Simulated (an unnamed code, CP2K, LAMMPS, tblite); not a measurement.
# Running Li+ BF4- in ethylene carbonate and trimethyl phosphate at 350 K (137 atoms) with CP2K

How do the settings of CP2K change the result for Li+ BF4- in ethylene carbonate and trimethyl phosphate at 350 K (137 atoms)? A plane-wave run serves as the yardstick.

Main program and level: CP2K 2026.2; the method is named at each step.

**1. The starting structure**

The cell holds 137 atoms: 27 C, 32 O, 5 P, 61 H, 2 B, 8 F and 2 Li. Cell: a = 11.660 Å, b = 11.660 Å, c = 11.660 Å, α = 90.0°, β = 90.0°, γ = 90.0°. 4 ethylene carbonate, 5 trimethyl phosphate, 2 Li+, 2 BF4- placed at random, at 1.3 g/cm³; overlaps pushed apart, then 10 ps at 550 K with stiff harmonic cages for PF6 and BF4 with UFF radii; Joung-Cheatham ions (J. Phys. Chem. B 112, 9020 (2008)); MMFF94 bonds, angles, torsions, charges and radii (Halgren, J. Comput. Chem. 17, 490 (1996)) in harmonic and 12-6 forms; charges of ions scaled by 0.8. Snapshot after 30 ps at 350 K and fixed volume.

The yardstick, on the same geometry:

```
method                                           : Kohn-Sham DFT, PBE, PAW, plane waves (unnamed code); cutoff 420 eV, Γ point, fermi-dirac smearing of 0.05 eV; PAW set soft_2
r.m.s. force component                           : 1.052 eV/Å
longest force                                    : 4.472 eV/Å
pressure                                         : 2.464 GPa
gap (highest filled to lowest empty level) : 5.131 eV
SCF cycles                                       : 11
time                                             : 32 s on 4 threads of Arm Neoverse V1, shared host
CPU time                                         : 1.8 min
```

**2. PBE, DZVP-MOLOPT-SR, 800/50 Ry, diagonalisation**

Method: Kohn-Sham DFT, PBE, GTH-PBE pseudopotentials, Gaussian and plane waves, DZVP-MOLOPT-SR-GTH, diagonalisation.

The input, input.inp:

```
&GLOBAL
  PROJECT cell
  RUN_TYPE ENERGY_FORCE
  PRINT_LEVEL LOW
&END GLOBAL
&FORCE_EVAL
  METHOD QS
  STRESS_TENSOR ANALYTICAL
  &DFT
    BASIS_SET_FILE_NAME BASIS_MOLOPT
    POTENTIAL_FILE_NAME GTH_POTENTIALS
    &MGRID
      CUTOFF 800
      REL_CUTOFF 50
      NGRIDS 5
    &END MGRID
    &QS
      EPS_DEFAULT 1.0E-12
    &END QS
    &SCF
      SCF_GUESS ATOMIC
      EPS_SCF 1.0E-06
      MAX_SCF 200
      ADDED_MOS 17
      &DIAGONALIZATION
        ALGORITHM STANDARD
      &END DIAGONALIZATION
      &SMEAR ON
        METHOD FERMI_DIRAC
        ELECTRONIC_TEMPERATURE [K] 580
      &END SMEAR
      &MIXING
        METHOD BROYDEN_MIXING
        ALPHA 0.3
        NBROYDEN 8
      &END MIXING
      &PRINT
        &RESTART OFF
        &END RESTART
      &END PRINT
    &END SCF
    &XC
      &XC_FUNCTIONAL PBE
      &END XC_FUNCTIONAL
    &END XC
    &PRINT
      &MULLIKEN ON
      &END MULLIKEN
      &HIRSHFELD ON
        SHAPE_FUNCTION DENSITY
      &END HIRSHFELD
      &MO ON
        EIGENVALUES T
        OCCUPATION_NUMBERS T
        MO_INDEX_RANGE 216 239
        &EACH
          QS_SCF 0
        &END EACH
        ADD_LAST NUMERIC
      &END MO
    &END PRINT
  &END DFT
  &SUBSYS
    &CELL
      A 11.66004 0.00000 0.00000
      B 0.00000 11.66004 0.00000
      C 0.00000 0.00000 11.66004
    &END CELL
    &COORD
      SCALED
      C 0.80273 0.15782 0.53864
      O 0.84273 0.04357 0.56773
      P 0.94701 0.03517 0.66024
      O 0.92695 0.08973 0.77705
      O 0.94926 0.89355 0.66802
      C 0.97290 0.83736 0.56077
      O 0.05683 0.07754 0.59143
      C 0.15750 0.08770 0.66766
      H 0.70842 0.15903 0.54463
      H 0.83716 0.23225 0.58484
      H 0.82903 0.17882 0.44731
      H 0.06397 0.84869 0.52782
      H 0.96654 0.74860 0.58006
      H 0.91298 0.86808 0.49356
      H 0.18930 0.00539 0.67948
      H 0.23253 0.12772 0.62488
      H 0.13383 0.14079 0.74350
      C 0.80963 0.02461 0.21838
      O 0.71436 0.04669 0.14389
      P 0.58563 0.05654 0.19592
      O 0.48727 0.09473 0.11263
      O 0.56594 0.93901 0.26486
      C 0.53760 0.84828 0.19469
      O 0.60332 0.14797 0.29778
      C 0.49679 0.17469 0.35243
      H 0.88672 0.07956 0.19393
      H 0.78380 0.04149 0.30670
      H 0.83387 0.93503 0.21417
      H 0.49298 0.87468 0.12100
      H 0.61003 0.79680 0.17104
      H 0.48124 0.80121 0.25518
      H 0.44700 0.22318 0.28777
      H 0.45963 0.09105 0.37759
      H 0.52493 0.23080 0.42476
      C 0.75746 0.50838 0.68086
      O 0.82877 0.49399 0.58069
      P 0.76618 0.52431 0.46071
      O 0.64659 0.48318 0.44855
      O 0.78108 0.66121 0.44639
      C 0.70028 0.74062 0.48625
      O 0.85896 0.47445 0.36586
      C 0.82034 0.45028 0.25075
      H 0.81342 0.56618 0.73598
      H 0.67172 0.54131 0.67724
      H 0.76560 0.42598 0.72015
      H 0.67037 0.79760 0.42084
      H 0.62370 0.69188 0.51711
      H 0.73871 0.80012 0.55026
      H 0.78547 0.52791 0.21987
      H 0.89864 0.41876 0.20088
      H 0.74420 0.39113 0.26142
      C 0.43617 0.67497 0.86506
      O 0.39438 0.77078 0.80568
      P 0.46840 0.88505 0.81335
      O 0.47271 0.93998 0.92282
      O 0.59383 0.83852 0.77754
[... 77 atom lines left out ...]
      F 0.19538 0.62081 0.63833
      F 0.08514 0.49571 0.55434
      Li 0.02980 0.50478 0.39561
      Li 0.35676 0.09069 0.99978
    &END COORD
    &KIND C
      BASIS_SET DZVP-MOLOPT-SR-GTH-q4
      POTENTIAL GTH-PBE-q4
    &END KIND
    &KIND O
      BASIS_SET DZVP-MOLOPT-SR-GTH-q6
      POTENTIAL GTH-PBE-q6
    &END KIND
    &KIND P
      BASIS_SET DZVP-MOLOPT-SR-GTH-q5
      POTENTIAL GTH-PBE-q5
    &END KIND
    &KIND H
      BASIS_SET DZVP-MOLOPT-SR-GTH-q1
      POTENTIAL GTH-PBE-q1
    &END KIND
    &KIND B
      BASIS_SET DZVP-MOLOPT-SR-GTH-q3
      POTENTIAL GTH-PBE-q3
    &END KIND
    &KIND F
      BASIS_SET DZVP-MOLOPT-SR-GTH-q7
      POTENTIAL GTH-PBE-q7
    &END KIND
    &KIND Li
      BASIS_SET DZVP-MOLOPT-SR-GTH-q3
      POTENTIAL GTH-PBE-q3
    &END KIND
  &END SUBSYS
  &PRINT
    &FORCES ON
    &END FORCES
    &STRESS_TENSOR ON
    &END STRESS_TENSOR
  &END PRINT
&END FORCE_EVAL
```

Run with:

```
$ OMP_NUM_THREADS=2 cp2k.psmp -i input.inp > output.txt
```

Numbers of over 12 decimals in the logs are rounded to 6 here.

Log:

```text
CP2K| version string:                                       CP2K version 2026.2
 CP2K| Input file name                                                 input.inp
 GLOBAL| Basis set file name                                        BASIS_MOLOPT
 GLOBAL| Potential file name                                      GTH_POTENTIALS
 GLOBAL| Run type                                                   ENERGY_FORCE
 GLOBAL| Total number of message passing processes                             1
 GLOBAL| Number of threads for this process                                    2
 TOTAL NUMBERS AND MAXIMUM NUMBERS
  Total number of            - Atomic kinds:                                   7
                             - Atoms:                                        137
                             - Shell sets:                                   137
                             - Shells:                                       561
                             - Primitive Cartesian functions:                678
                             - Cartesian basis functions:                   1353
                             - Spherical basis functions:                   1279
  Maximum angular momentum of- Orbital basis functions:                        2
                             - Local part of the GTH pseudopotential:          6
                             - Non-local part of the GTH pseudopotential:      2
 SCF PARAMETERS         Density guess:                                    ATOMIC
                        max_scf:                                             200
                        eps_scf:                                        1.00E-06
                        added MOs                                        17    0
                        Mixing method:                            BROYDEN_MIXING
                                                charge density mixing in g-space
                        Smear method:                                FERMI_DIRAC
                        Electronic temperature [K]:                        580.0
                        Electronic temperature [a.u.]:                  1.84E-03
                        Accuracy threshold:                             1.00E-10
 Extrapolation method: initial_guess
 Number of electrons:                                                        454
 Number of occupied orbitals:                                                227
 Number of molecular orbitals:                                               244
 Number of orbital functions:                                               1279
 Number of independent orbital functions:                                   1279
 SCF WAVEFUNCTION OPTIMIZATION
  Step     Update method      Convergence         Total energy    Change
     1 NoMix/Diag. 0.30E+00    1.54468559      -944.0422045326 -9.44E+02
     2 Broy./Diag. 0.30E+00    0.28436477      -899.4453232087  4.46E+01
     3 Broy./Diag. 0.30E+00    0.09390553      -940.2046966944 -4.08E+01
     4 Broy./Diag. 0.30E+00    0.03902218      -951.2247982148 -1.10E+01
[...]
19 Broy./Diag. 0.30E+00    0.00000148      -950.8812574820 -5.71E-05
    20 Broy./Diag. 0.30E+00    0.00000098      -950.8812305457  2.69E-05
  *** SCF run converged in    20 steps ***
  Electronic density on regular grids:       -454.0000000000        0.0000000000
  Core density on regular grids:              453.9999999997       -0.0000000003
  Total charge density on r-space grids:       -0.0000000002
  Total charge density g-space grids:          -0.0000000002
  Overlap energy of the core charge distribution:               2.9967e-05
  Self energy of the core charge distribution:              -2396.239657
  Core Hamiltonian energy:                                    696.048219
  Hartree energy:                                             983.970314
  Exchange-correlation energy:                               -234.660137
  Electronic entropic energy:                                  -0.000000
  Fermi energy:                                                 0.070262
  Total energy:                                              -950.881231
  Total energy (extrapolated to T->0):                       -950.881231
 MO| EIGENVALUES AND OCCUPATION NUMBERS
 MO|
 MO|  Index      Eigenvalue [a.u.]        Eigenvalue [eV]             Occupation
 MO|    216              -0.083375              -2.268743               2.000000
 MO|    217              -0.082878              -2.255215               2.000000
 MO|    218              -0.081700              -2.223166               2.000000
[...]
MO|    238               0.188767               5.136614               0.000000
 MO|    239               0.189249               5.149717               0.000000
 MO| Sum:                                                             454.000000
 MO| E(Fermi):            0.070262 a.u.          1.911925 eV
 MO| Band gap:            0.192731 a.u.          5.244470 eV
 !-----------------------------------------------------------------------------!
                     Mulliken Population Analysis
 #  Atom  Element  Kind  Atomic population                           Net charge
       1     C        1          4.119170                             -0.119170
       2     O        2          6.266877                             -0.266877
       3     P        3          4.248114                              0.751886
[...]
136     Li       7          2.359736                              0.640264
     137     Li       7          2.416762                              0.583238
 # Total charge                            454.000000                 -0.000000
 !-----------------------------------------------------------------------------!
 !-----------------------------------------------------------------------------!
                           Hirshfeld Charges
  #Atom  Element  Kind  Ref Charge     Population                    Net charge
      1       C      1       4.000          4.043                        -0.043
      2       O      2       6.000          6.135                        -0.135
      3       P      3       5.000          4.502                         0.498
[...]
136       Li     7       3.000          2.794                         0.206
    137       Li     7       3.000          2.796                         0.204
  Total Charge                                                           -0.000
 !-----------------------------------------------------------------------------!
 ENERGY| Total FORCE_EVAL ( QS ) energy [hartree]           -950.881216
 FORCES| Atomic forces [hartree/bohr]
 FORCES|   Atom     x               y               z               |f|
 FORCES|      1 -3.72108939E-03  1.80998993E-02 -3.72107811E-02   4.15463005E-02
 FORCES|      2  1.47083732E-02  1.73496780E-02  1.08344751E-02   2.51939163E-02
 FORCES|      3 -3.59508621E-02 -1.66506704E-02  4.16533742E-02   5.74866323E-02
[...]
FORCES|    136  5.07586022E-03  7.94994018E-03  4.19463531E-03   1.03228325E-02
 FORCES|    137  1.81395023E-02 -8.59412904E-04 -5.64344659E-04   1.81686163E-02
 FORCES| Sum     5.08211710E-03 -5.81811175E-03 -6.98586903E-03
 FORCES| Total atomic force                                       1.04154071E-02
 STRESS| Analytical stress tensor [bar]
 STRESS|                        x                   y                   z
 STRESS|      x        2.52869712126E+04   4.48442088657E+02   4.06455328428E+03
 STRESS|      y        4.48442088657E+02   3.82352819529E+04   5.03400652430E+03
 STRESS|      z        4.06455328428E+03   5.03400652430E+03   3.22405226955E+04
 STRESS| 1/3 Trace                                             3.19209252870E+04
```

Hardware: 2 threads of Arm Neoverse V1, shared host.

Banners, paths, timers and routine set-up lines are dropped from the logs unmarked, and long logs keep their key lines alone; longer cuts are marked.

Numbers from this run, and their distance from the reference:

```yaml
r_m_s_force_component: 1.109 eV/Å
r_m_s_difference_of_force_components: 134.6 meV/Å
longest_difference_of_force_vectors: 582.9 meV/Å
force_difference_over_r_m_s_force: 12.79 %
slope_of_forces_against_the_reference_s: 1.048
correlation_of_force_components: 0.9936
spacing_of_highest_filled_and_lowest_empty_level: 5.245 eV
gap_difference: 0.1132 eV
pressure: 3.192 GPa
pressure_difference: 0.7279 GPa
```

Length of the force difference by element (eV/Å):

```tsv
element	atoms	mean	most
B	2	0.21	0.28
C	27	0.32	0.39
F	8	0.33	0.58
H	61	0.043	0.10
Li	2	0.066	0.073
O	32	0.29	0.58
P	5	0.18	0.25
```

Levels nearest the highest filled one (eV from it): -0.55, -0.54, -0.50, -0.44, -0.42, -0.42, -0.40, -0.33, -0.27, -0.23, -0.15, 0.00, 5.24, 5.30, 5.34, 5.49, 5.90, 5.96, 6.14, 6.20, 6.55, 6.60, 6.86, 6.87.

The surroundings of O21, which bears the longest force, nearest first, numbered as they follow in the input and with coordinates relative to it.

```tsv
atom	x	y	z	distance (Å)	bonds	Hirshfeld charge (e)	Fx	Fy	Fz (eV/Å)
O21	0.00	0.00	0.00	0.00	2	-0.29	3.39	-1.51	2.45
P20	1.15	-0.45	0.97	1.57	4	0.53	-1.17	1.84	-2.09
Li137	-1.52	-0.05	-1.32	2.01	4	0.20	0.93	-0.04	-0.03
H29	0.07	-2.57	0.10	2.57	1	0.04	-0.95	0.37	-1.41
H32	-0.47	1.50	2.04	2.58	1	0.04	-0.36	-0.22	0.64
O24	1.35	0.62	2.16	2.62	2	-0.14	1.07	-0.75	-0.87
O22	0.92	-1.82	1.78	2.70	2	-0.13	1.03	3.18	1.06
O19	2.65	-0.56	0.36	2.73	2	-0.15	-1.40	0.48	-0.85
O106	-2.47	1.17	0.10	2.73	2	-0.21	-0.57	0.15	-0.21
H84	0.10	2.74	-0.54	2.80	1	0.04	0.75	-0.18	-0.35
O55	-0.17	-1.80	-2.21	2.86	1	-0.28	-0.21	2.01	2.43
C25	0.11	0.93	2.80	2.95	4	-0.04	0.16	0.75	0.44
```

Forces lie 13 % from the reference's.

The forces add up to 0.54 eV/Å instead of zero, usually a sign of too coarse a grid.

**3. PBE, DZVP-MOLOPT-SR, 1120/50 Ry, diagonalisation**

Method: Kohn-Sham DFT, PBE, GTH-PBE pseudopotentials, Gaussian and plane waves, DZVP-MOLOPT-SR-GTH, diagonalisation.

input.inp: that of step 2 with these lines changed.

```diff
@@ -12,3 +12,3 @@
     &MGRID
-      CUTOFF 800
+      CUTOFF 1120
       REL_CUTOFF 50
```

Run with:

```
$ OMP_NUM_THREADS=1 cp2k.psmp -i input.inp > output.txt
```

Log:

```text
CP2K| version string:                                       CP2K version 2026.2
 CP2K| Input file name                                                 input.inp
 GLOBAL| Basis set file name                                        BASIS_MOLOPT
 GLOBAL| Potential file name                                      GTH_POTENTIALS
 GLOBAL| Run type                                                   ENERGY_FORCE
 GLOBAL| Total number of message passing processes                             1
 GLOBAL| Number of threads for this process                                    1
 TOTAL NUMBERS AND MAXIMUM NUMBERS
  Total number of            - Atomic kinds:                                   7
                             - Atoms:                                        137
[... lines left out ...]
                        Smear method:                                FERMI_DIRAC
[... lines left out ...]
 Number of electrons:                                                        454
[... lines left out ...]
  Step     Update method    Convergence         Total energy    Change
[... lines left out ...]
  *** SCF run converged in    20 steps ***
[... lines left out ...]
  Fermi energy:                                                 0.070263
  Total energy:                                              -950.881088
  Total energy (extrapolated to T->0):                       -950.881088
[... lines left out ...]
 MO| E(Fermi):            0.070263 a.u.          1.911955 eV
[... lines left out ...]
 !-----------------------------------------------------------------------------!
 !-----------------------------------------------------------------------------!
                           Hirshfeld Charges
  #Atom  Element  Kind  Ref Charge     Population                    Net charge
      1       C      1       4.000          4.043                        -0.043
      2       O      2       6.000          6.135                        -0.135
      3       P      3       5.000          4.502                         0.498
[...]
136       Li     7       3.000          2.794                         0.206
    137       Li     7       3.000          2.796                         0.204
  Total Charge                                                           -0.000
 !-----------------------------------------------------------------------------!
 ENERGY| Total FORCE_EVAL ( QS ) energy [hartree]           -950.881074
 FORCES| Atomic forces [hartree/bohr]
 FORCES|   Atom     x               y               z               |f|
 FORCES|      1 -3.71774106E-03  1.80997906E-02 -3.72244418E-02   4.15581892E-02
 FORCES|      2  1.46351520E-02  1.71608060E-02  1.07288802E-02   2.49757844E-02
 FORCES|      3 -3.59544881E-02 -1.66524990E-02  4.16550685E-02   5.74906573E-02
[...]
FORCES|    136  5.07550273E-03  7.94678701E-03  4.19446703E-03   1.03201601E-02
 FORCES|    137  1.81415788E-02 -8.58422978E-04 -5.64560782E-04   1.81706494E-02
 FORCES| Sum     2.78207229E-04  1.05322121E-03 -1.59455031E-03
 FORCES| Total atomic force                                       1.93113046E-03
 STRESS| Analytical stress tensor [bar]
 STRESS|                        x                   y                   z
 STRESS|      x        2.52766731399E+04   4.48813943490E+02   4.06419720263E+03
 STRESS|      y        4.48813943490E+02   3.81998755687E+04   5.03317829077E+03
 STRESS|      z        4.06419720263E+03   5.03317829077E+03   3.22391963818E+04
 STRESS| 1/3 Trace                                             3.19052483635E+04
```

Compared with the plane-wave run:

```yaml
r_m_s_force_component: 1.109 eV/Å
r_m_s_difference_of_force_components: 135.5 meV/Å
longest_difference_of_force_vectors: 560.2 meV/Å
force_difference_over_r_m_s_force: 12.88 %
slope_of_forces_against_the_reference_s: 1.048
correlation_of_force_components: 0.9935
spacing_of_highest_filled_and_lowest_empty_level: 5.245 eV
gap_difference: 0.1132 eV
pressure: 3.191 GPa
pressure_difference: 0.7263 GPa
energy_less_the_same_level_run_s: 0.0283 meV/atom
r_m_s_force_difference_from_the_same_level_run: 22.04 meV/Å
```

Against the first run (13 %), the force difference from the reference is 13 %: the change moves forces by 22 meV/Å r.m.s., so most of the difference comes from elsewhere.

(Continued in part 2 of 3.)

[Also dropped from logs without a mark: logging warnings of Python, and SIESTA's first energy breakdown and zero terms.]

[Logs are printed without paths, hosts, clocks, repeated set-up lines and the standing remarks that a program may print on its own settings, such as how far it seeks lower states.]

[Hosts, paths, dates, database ids (printed as entryN), source tags and the programs' standing remarks are cut or masked in the printed files.]

[The MMFF94 radii named for the starting cell were scaled by 0.96; in molecules described by MMFF94, hydrogen bound to N, O or S took a small fixed 12-6 site in their place.]
